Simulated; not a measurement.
Entries from a set of simulations; values are calculated unless marked as measured.

### NbAl3 (I4/mmm): relaxation for a chemical potential

Symmetry: I4/mmm, No. 139, tetragonal system. Conventional cell: a = 3.834 Å, b = 3.834 Å, c = 8.576 Å, α = 90.00°, β = 90.00°, γ = 90.00°. Al has 4 Nb at 2.71 Å and 8 Al at 2.88 Å nearest. Al has 8 Al at 2.71 to 2.88 Å and 4 Nb at 2.88 Å nearest. Nb has 12 Al at 2.71 to 2.88 Å nearest. Farther neighbours are not listed.

```xyz
4
Lattice="-1.9168 1.9168 4.2880 1.9168 -1.9168 4.2880 1.9168 1.9168 -4.2880" Properties=species:S:1:pos:R:3 pbc="T T T"
Al    0.0000    0.0000    4.2880
Al    0.0000    1.9168    2.1440
Al    1.9168    0.0000    2.1440
Nb    0.0000    0.0000    0.0000
```

```yaml
method: plane-wave PAW DFT, r2SCAN; relaxation of a reference phase for chemical potentials; PAW set soft_1
program: unnamed code
settings: cutoff 500 eV, 14×14×14 k-mesh, smearing width 0.05 eV, PAW set soft 1
cost: 1 run, 21 s in all on 4 threads of Arm Neoverse V2, shared host (the runs of this entry)
formation_energy_from_al_fcc_and_nb_bcc: -0.477 eV/atom
volume_per_atom_start_and_end: 15.77 and 15.76 Å³
cell_vectors_at_the_end_lengths: 5.073, 5.073, 5.073 Å
```

The cell shrank by 0.1 % in volume. The energy per atom is on the program's own zero and has a meaning only in differences between runs alike.

[Logs are printed without paths, hosts, clocks, repeated set-up lines and the standing remarks that a program may print on its own settings, such as how far it seeks lower states.]

[Hosts, paths, dates, database ids (printed as entryN), source tags and the programs' standing remarks are cut or masked in the printed files.]
